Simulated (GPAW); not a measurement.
Computed results, one entry a study.

**InP (F-43m): one start, several treatments of the self-energy**

Symmetry: F-43m, No. 216, cubic system. Conventional cell: a = 5.861 Å, b = 5.861 Å, c = 5.861 Å, α = 90.00°, β = 90.00°, γ = 90.00°. Nearest to In lie 4 P at 2.54 Å. Nearest to P lie 4 In at 2.54 Å. Farther neighbours are not listed.

- method: DFT, PBE, plane waves, PAW (and 1 further level or step)
- program: GPAW 26.7.0
- settings of one run: cutoff 450 eV, GPAW PAW setups 1.2.1 data release, 6×6×6 k-mesh, nbands 219
- cost: 3 runs, 12 min in all on 4 MPI ranks of Arm Neoverse V1, shared host (the runs of this entry)
- notes: The database entry behind the starting cell differs from later determinations by our own check (0.1 to 0.3 % short, probably kX units). The cell and positions come from the Crystallography Open Database and are kept as given unless a step says otherwise. Limits: no spin-orbit coupling. Bands and cutoff are finite, so the gap is not at the basis limit. The miss can reach some tenths of an eV and take either sign; the mesh is an error of its own.
- G0W0, Godby-Needs plasmon pole: 1.351 eV
- G0W0 with rALDA vertex: 1.376 eV
- known limits: not at the basis limit; no spin-orbit coupling

G0W0 with rALDA vertex: +0.025 eV against G0W0, Godby-Needs plasmon pole, at other bands or cutoff, so not like for like. With the rALDA kernel as a vertex the gap is 1.30 eV (in the polarisability), 1.40 eV (in the self-energy) and 1.34 eV (in both), against 1.35 eV without.

[Runs of the session that timed out or met a known fault of the program may be left out.]

[Hosts, paths, dates, database ids (printed as entryN), source tags and the programs' standing remarks are cut or masked in the printed files.]
